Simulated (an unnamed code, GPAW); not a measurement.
# PbO2 (model structure) sheet: optical absorption

Aim: how much light one layer of PbO2 (model structure) absorbs, and at which energies. The structure is a model built here, which may or may not match a known phase. The cell is first relaxed with the unnamed code.

Calculated with GPAW 26.7.0; DFT, PBE, plane-wave PAW (GPAW data sets), scalar-relativistic, RPA, optical limit.

Report form: the programs' logs are mostly left out.

## (1) The starting structure

The cell holds 3 atoms: 1 Pb and 2 O. Cell: a = 3.309 Å, b = 3.309 Å, c = 27.956 Å, α = 90.0°, β = 90.0°, γ = 60.0°. All Sn replaced by Pb in a single layer of SnO2. Vacuum lies along c. The height across the vacuum is the one that the program set for its solve, not the one typed.

## (2) Relaxation

The structure was built or cut out here, so it is relaxed before any spectrum is computed.

This step: DFT, PBE, plane-wave PAW, default files, scalar-relativistic, relaxation (unnamed code).

Contents of input.yaml:

```yaml
crystal:
  lattice:
    - [3.3093720308, -2.9e-09, 0.0]
    - [1.6546860179, 2.8660002478, 0.0]
    - [0.0, 0.0, 18.03074667]
  atoms:
    - { symbol: Pb, position: [0.3333333333, 0.3333333333, 0.5] }
    - { symbol: O, position: [0.0, 0.0, 0.44237743] }
    - { symbol: O, position: [0.6666666667, 0.6666666667, 0.55762257] }
  periodic: [true, true, false]
kpoints:
  mp_grid: { grid: [8, 8, 1] }
scf:
  occupations: { method: fermi_dirac, width: 0.05 }
hamiltonian:
  xc: pbe
output:
  forces: true
  stress: true
relax:
  f_tol: 0.02
  max_steps: 50
  cell: {}
```

The run is started by

```bash
dft run input.yaml --threads 1 --pin off --max-ram 4096MiB --backend cpu --events-out ev --progress --plain --runs-dir out
```

Wall time 16 s (1 thread of Arm Neoverse V2, shared host); peak memory 0.44 GiB.

With the open boundary the program solves in a cell lengthened to 28.0 Å along the normal; volumes below are of that cell.

Step by step:

```
step  energy less that of the first step (eV)  largest force component (eV/Å)  volume (Å³)
   1                                   0.0000                          0.8318       265.15
   2                                  -0.1234                          0.0346       279.37
   3                                  -0.1233                          0.0228       281.21
   4                                  -0.1234                          0.0028       281.12
  5*                                  -0.1357                          0.0017       281.12
   6                                  -0.1355                          0.0004       282.06
  7*                                  -0.1359                          0.0004       282.06
```

Relaxation steps marked * repeat the geometry before them on a plane-wave basis chosen anew for their cell, so energy and pressure can jump there.

Forces are held to the 12 operations that the run works with; a distortion that breaks them can't arise in this run.

```
cell as run  before  after  change
      a (Å)   3.309  3.413  +3.1 %
      b (Å)   3.309  3.413  +3.1 %
```

The atoms that moved most (Å, along periodic axes as changes of fractional coordinates times the final cell, across vacuum about the mean position):

```
atom     dx     dy      dz  length
  O3  0.000  0.000   0.023   0.023
  O2  0.000  0.000  -0.023   0.023
```

The relaxed structure:

```xyz
3
Lattice="3.4133 0.0000 0.0000 1.7066 2.9560 0.0000 0.0000 0.0000 27.9559" Properties=species:S:1:pos:R:3
Pb    1.7066    0.9853    9.0154
O     0.0000    0.0000    7.9534
O     3.4133    1.9707   10.0773
```

The relaxation ends with a largest force component of 3.9e-4 eV/Å.

## (3) Ground state

First the ground state: is it a metal or has it a gap?

This step: DFT, PBE, plane-wave PAW (GPAW data sets), scalar-relativistic, ground state (GPAW 26.7.0).

The cell differs from the one that the last finished run ended in (c 27.956 → 18.031 Å).

Contents of gs.py:

```python
from ase import Atoms
from ase.dft.bandgap import bandgap
from gpaw import GPAW, PW, FermiDirac

atoms = Atoms(['Pb', 'O', 'O'],
              cell=[[3.413267869711, -0.000000002972, 0.000000000000],
                    [1.706633937429, 2.955976683605, 0.000000000000],
                    [0.000000000000, 0.000000000000, 18.030746670000]],
              scaled_positions=[[0.333333333333, 0.333333333333, 0.500000000000],
                                [0.000000000000, 1.000000000000, 0.441104759000],
                                [0.666666666667, 0.666666666667, 0.558895241000]],
              pbc=[True, True, False])
atoms.calc = GPAW(mode=PW(500), xc='PBE', kpts={'size': (8, 8, 1), 'gamma': True},
                  occupations=FermiDirac(0.05), maxiter=150, txt='gs.txt')
print('energy (eV)', atoms.get_potential_energy())
print('Fermi level (eV)', atoms.calc.get_fermi_level())
print('valence electrons', atoms.calc.get_number_of_electrons())
print('gap (eV)', bandgap(atoms.calc, output=None)[0])
print('direct gap (eV)', bandgap(atoms.calc, direct=True, output=None)[0])
atoms.calc.write('gs.gpw')
```

The run is started by

```bash
OMP_NUM_THREADS=1 python gs.py
```

Read-outs, printed or worked out from the files:

| Property | Result |
| --- | --- |
| energy | -15.60 eV |
| Fermi energy | -4.372 eV |
| gap on the k-mesh | 1.300 eV |
| direct gap on the mesh | 1.642 eV |
| electrons | 26 |

There is a gap, 1.30 eV on this mesh (points off the mesh can give less), so no carriers' term is needed.

## (4) Bands for the response

The response needs many more empty bands than the density does.

This step: DFT, PBE, plane-wave PAW (GPAW data sets), scalar-relativistic, bands at fixed density (GPAW 26.7.0).

Contents of nscf.py:

```python
from ase.dft.bandgap import bandgap
from gpaw import GPAW, FermiDirac

calc = GPAW('gs.gpw').fixed_density(kpts={'size': (19, 19, 1), 'gamma': True}, nbands=53, convergence={'bands': 47},
                                    occupations=FermiDirac(0.001), txt='nscf.txt')
print('gap (eV)', bandgap(calc, output=None)[0])
print('direct gap (eV)', bandgap(calc, direct=True, output=None)[0])
print('top band over the Fermi level (eV)', min(calc.get_eigenvalues(kpt=k)[46] for k in range(len(calc.get_ibz_k_points()))) - calc.get_fermi_level())
calc.write('full.gpw', mode='all')
```

The run is started by

```bash
OMP_NUM_THREADS=1 python nscf.py
```

This step gave:

* gap on the k-mesh: 1.297 eV

## (5) Dielectric function, RPA

Local fields let the induced charge screen the field inside the cell, which as a rule lowers ε, most along directions where the density is uneven.

This step: DFT, PBE, plane-wave PAW (GPAW data sets), scalar-relativistic, RPA, optical limit (GPAW 26.7.0).

Contents of df.py:

```python
from gpaw.response.df import DielectricFunction

df = DielectricFunction('full.gpw', frequencies={'type': 'nonlinear', 'domega0': 0.03, 'omega2': 8},
                        ecut=60,
                        eta=0.1,
                        nbands=47,
                        truncation='2D',
                        txt='df.txt')
for direction in ['x', 'z']:
    df.get_polarizability(xc='RPA', direction=direction, filename=f'df_{direction}.csv')
```

The run is started by

```bash
OMP_NUM_THREADS=1 python df.py
```

Numbers from this step:

| Property | Result |
| --- | --- |
| static polarisability along x | 1.965 Å |
| strongest absorbance peak | 6.878 eV |
| peak absorbance | 20.29 % |

Some rows of df_x.csv (energy; Re and Im without local fields; Re and Im with them):

```text
0.000000, 2.068119, 0.000000, 1.965007, 0.000000
0.460735, 2.094344, 0.011724, 1.989502, 0.010949
0.943989, 2.187965, 0.028693, 2.076907, 0.026777
1.451455, 2.414660, 0.071881, 2.288339, 0.067037
1.984998, 2.796677, 0.397539, 2.641307, 0.370627
2.546682, 3.522781, 1.967030, 3.357176, 1.762456
3.138794, 1.477306, 1.789763, 1.411866, 1.755998
3.763875, 1.572371, 1.314478, 1.435522, 1.212393
4.424758, 1.477706, 1.590529, 1.416226, 1.452458
5.124608, 1.785696, 1.262525, 1.616474, 1.090513
5.866977, 0.962801, 3.216612, 1.260956, 2.861249
6.655862, 1.397519, 3.576051, 1.853356, 3.254180
7.495775, -1.429612, 1.019385, -1.521279, 1.090477
8.391833, -0.815365, 0.707676, -0.863042, 0.727697
9.349861, -0.216950, 0.481875, -0.269281, 0.467076
10.376517, -0.054433, 0.832598, -0.074860, 0.777879
11.479449, -0.477460, 1.153539, -0.388515, 1.160196
12.667487, -0.284928, 0.547417, -0.326730, 0.511489
13.950874, -0.378997, 0.709252, -0.324917, 0.642153
```

The absorbance of the free sheet, E ∥ x has structure finer than the step of the table below, so its rows give means over 0.5 eV, whole bins alone (the curve runs from 0 to 15.0 eV). Peaks (eV: height): 6.87: 20.3, 11.40: 7.84.

Values under the direct gap are tails of Lorentzian lines. The absorbance of the free sheet, E ∥ x by photon energy; means over each step:

```
photon energy (eV)  absorbance of the free sheet, E ∥ x (%)
               0.5                                  0.00424
               1.0                                   0.0199
               1.5                                   0.0926
               2.0                                    0.468
               2.5                                     2.25
               3.0                                     3.52
               3.5                                     3.61
               4.0                                     3.35
               4.5                                     3.61
               5.0                                     3.92
               5.5                                     6.69
               6.0                                     9.36
               6.5                                     10.5
               7.0                                     14.8
               7.5                                     6.28
               8.0                                     3.96
               8.5                                     3.54
               9.0                                     3.25
               9.5                                     2.92
              10.0                                     4.19
              10.5                                     4.79
              11.0                                     6.10
              11.5                                     7.25
              12.0                                     5.23
              12.5                                     4.30
              13.0                                     4.37
              13.5                                     4.83
              14.0                                     5.18
              14.5                                     4.70
```

The Im polarisability per area has structure finer than the step of the table below, so its rows give means over 0.25 eV, whole bins alone (the curve runs from 0 to 15.0 eV). Peaks (eV: height): E ∥ x 2.624: 2.32, 2.978: 2.37, 6.875: 5.91, 11.403: 1.17; E ∥ z 3.468: 0.0340, 7.554: 0.0867, 8.330: 0.127, 9.350: 0.101, 12.750: 0.130, 14.865: 0.130.

Values under the direct gap are tails of Lorentzian lines. Im polarisability per area against photon energy; means over each step:

```
photon energy (eV)  E ∥ x (Å)  E ∥ z (Å)
              0.25    0.00576     1.1e-4
              0.50     0.0120     2.3e-4
              0.75     0.0195     3.7e-4
              1.00     0.0295     5.6e-4
              1.25     0.0450     8.8e-4
              1.50     0.0801    0.00169
              1.75      0.193    0.00500
              2.00      0.350     0.0109
              2.25      0.639     0.0139
              2.50       1.49     0.0156
              2.75       1.84     0.0173
              3.00       2.17     0.0195
              3.25       1.68     0.0242
              3.50       1.91     0.0310
              3.75       1.28     0.0149
              4.00       1.36    0.00891
              4.25       1.35    0.00854
              4.50       1.36     0.0108
              4.75       1.25     0.0125
              5.00       1.34     0.0121
              5.25       1.37     0.0104
              5.50       1.98     0.0109
              5.75       2.78     0.0101
              6.00       2.80     0.0102
              6.25       2.35    0.00884
              6.50       2.67     0.0117
              6.75       4.47     0.0271
              7.00       4.14     0.0305
              7.25       2.29     0.0490
              7.50       1.22     0.0700
              7.75       1.03     0.0524
              8.00      0.762     0.0617
              8.25      0.859      0.110
              8.50      0.631      0.117
              8.75      0.621     0.0889
              9.00      0.611     0.0882
              9.25      0.483     0.0963
              9.50      0.485     0.0924
              9.75      0.597     0.0860
             10.00      0.687     0.0798
             10.25      0.750     0.0809
             10.50      0.751     0.0772
             10.75      0.753     0.0759
             11.00      0.925     0.0749
             11.25       1.13     0.0697
             11.50       1.11     0.0833
             11.75      0.839     0.0887
             12.00      0.727      0.107
             12.25      0.647      0.114
             12.50      0.554      0.119
             12.75      0.531      0.124
             13.00      0.543      0.110
             13.25      0.584     0.0907
             13.50      0.582     0.0821
             13.75      0.617     0.0864
             14.00      0.625     0.0870
             14.25      0.568     0.0898
             14.50      0.527      0.112
             14.75      0.531      0.126
```

The Re polarisability per area by photon energy:

```
photon energy (eV)  E ∥ x (Å)  E ∥ z (Å)
               0.0       1.97      0.235
               0.5       1.99      0.235
               1.0       2.09      0.237
               1.5       2.32      0.242
               2.0       2.65      0.246
               2.5       3.36      0.244
               3.0       1.78      0.242
               3.5       1.08      0.230
               4.0       1.24      0.230
               4.5       1.25      0.241
               5.0       1.38      0.246
               5.5       2.02      0.250
               6.0       1.09      0.261
               6.5       1.13      0.280
               7.0      -2.67      0.291
               7.5      -1.50      0.305
               8.0     -0.826      0.312
               8.5     -0.683      0.257
               9.0     -0.477      0.258
               9.5     -0.148      0.242
              10.0    -0.0459      0.246
              10.5    -0.0407      0.254
              11.0     0.0754      0.257
              11.5     -0.417      0.279
              12.0     -0.456      0.283
              12.5     -0.433      0.267
              13.0     -0.277      0.248
              13.5     -0.254      0.273
              14.0     -0.340      0.292
              14.5     -0.353      0.332
```

## (6) What came out

| Property | Result |
| --- | --- |
| static polarisability along x | 1.96 Å |
| strongest absorbance peak | 6.88 eV |
| peak absorbance | 20.3 % |

At this level (PBE, RPA) the PbO2 sheet has a static in-plane polarisability of 1.96 Å and absorbs 0.9 % of green light at normal incidence. In the base run the highest peak of the absorbance is 20.3 % of normally incident light, at 6.88 eV (E ∥ x, up to 15 eV). On the mesh the gap is 1.30 eV and the least direct gap 1.64 eV, so on this mesh the band edges lie at different points. Excitons and phonon-assisted transitions are missing; PBE gaps are as a rule too small, which pulls the onset down and the polarisability up, while the missing spin-orbit coupling works the other way with such heavy atoms. Spin-orbit coupling is left out although heavy atoms are present. The sum runs over mesh points, so small or evenly spaced maxima can still be ripples of the mesh. GPAW gives the polarisability directly, with the Coulomb interaction cut off across the sheet. The mesh misses the corner K of the hexagonal zone, so gaps read from it can be too wide where band edges lie there. In this version of GPAW the matrix elements of the optical limit are incomplete, which can lower ε − 1 by up to a tenth where first-row anions or d states rule, and shift it by more in d metals.

[Machine, clock and banner lines and Python warnings are left out of the logs.]

[Logs are printed without paths, hosts, clocks, repeated set-up lines and the standing remarks that a program may print on its own settings, such as how far it seeks lower states.]

[Hosts, paths, dates, database ids (printed as entryN), source tags and the programs' standing remarks are cut or masked in the printed files.]
